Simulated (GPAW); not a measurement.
An input for GPAW 26.7.0 (NaF (Villiaumite)):

```python
import json
import numpy as np
from gpaw.mpi import world
from gpaw.response.g0w0 import G0W0

gw = G0W0('full.gpw',
    filename='gw',
    kpts=[0],
    bands=(5, 9),
    ecut=105,
    nbands=60,
    integrate_gamma='WS',
    ppa=True,
    xc='rALDA',
    fxc_mode='GWG')
gw.calculate()
res = {mode: {k: v for k, v in r.items() if k != 'sigma_eskwn'}
       for mode, r in gw.all_results.items()}

if world.rank == 0:
    with open('result.json', 'w') as f:
        json.dump(res, f, default=lambda x: x.tolist())
```

The database entry behind the starting cell differs from later determinations by our own check (0.1 to 0.3 % short, probably kX units), so it need not match the best structure at ambient conditions.

```sh
mpirun -n 4 gpaw python run.py
```

The stored states that it reads are on a 6×6×6 mesh. It takes space group Fm-3m (No. 225, cubic). Conventional cell: a = 4.620 Å, b = 4.620 Å, c = 4.620 Å, α = 90.00°, β = 90.00°, γ = 90.00°. Nearest to Na lie 6 F at 2.31 Å. Nearest to F lie 6 Na at 2.31 Å. Farther neighbours and most contacts between anions are not listed.

**Question.** Estimate wall time and host memory on 4 MPI ranks of Arm Neoverse V1, shared host.

It took 41 s; on shared hardware allow 21 s to 82 s. Peak host memory was 1.3 GiB.

The screening grows as filled bands × empty bands × pairs of k points, times the square of the screening basis for the matrix.

[Paths, hosts, dates, memory and timing lines, banners, echoed tables and standing remarks are left out of the program output.]

[Logs are printed without paths, hosts, clocks, repeated set-up lines and the standing remarks that a program may print on its own settings, such as how far it seeks lower states.]

[Runs of the session that timed out or met a known fault of the program may be left out.]

[Hosts, paths, dates, database ids (printed as entryN), source tags and the programs' standing remarks are cut or masked in the printed files.]
